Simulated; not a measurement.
Entries from a set of simulations; values are calculated unless marked as measured.

ScF (model structure) sheet: optical absorption. The cell holds 4 atoms: 2 Sc and 2 F. Its edges and angles: a = 3.304 Å, b = 3.304 Å, c = 19.730 Å, α = 90.0°, β = 90.0°, γ = 60.0°. All Cl replaced by F in a single layer of ScCl. Vacuum lies along c. The calculation used DFT, PBE, plane-wave PAW, default files, scalar-relativistic, independent-particle optical response without local fields (and 2 further levels or steps), with response mesh 21×21×1, line width 0.1 eV, carrier damping 0.05 eV, cutoff 420 eV, Fermi-Dirac occupations, smearing width 0.05 eV, geometry relaxed in one of its runs. The gap on the path is 0 eV, the strongest absorbance peak is 9.89 eV and the peak absorbance is 11.4 %. It took 3 runs, 55 s in all on 4 threads of Intel Xeon Platinum 8488C (Sapphire Rapids), shared host (the runs of this entry). At this level (PBE, independent particles) the ScF sheet is metallic or nearly so and absorbs 4.8 % of green light at normal incidence. In the base run the highest peak of the absorbance, the carriers’ rise at the lowest energies apart, is 11.4 % of normally incident light, at 9.89 eV (E ∥ x, up to 15 eV). Values taken over the cell's volume include its vacuum. The program's warnings: optics band completion and optics on partly filled bands. The Fermi-Dirac width of 0.05 eV acts as an electron temperature of 580 K in the carriers' term. The carriers' damping of 0.05 eV is typed, not computed; it shapes the response at the lowest energies.

```
Sc F
1.0
     3.30450    0.00000    0.00000
     1.65225    2.86178    0.00000
     0.00000    0.00000   19.73000
Sc F
2 2
Direct
  0.66667 0.66667 0.43540
  0.33333 0.33333 0.56460
  0.00000 0.00000 0.38011
  0.00000 0.00000 0.61989
```

[Logs are printed without paths, hosts, clocks, repeated set-up lines and the standing remarks that a program may print on its own settings, such as how far it seeks lower states.]

[Hosts, paths, dates, database ids (printed as entryN), source tags and the programs' standing remarks are cut or masked in the printed files.]
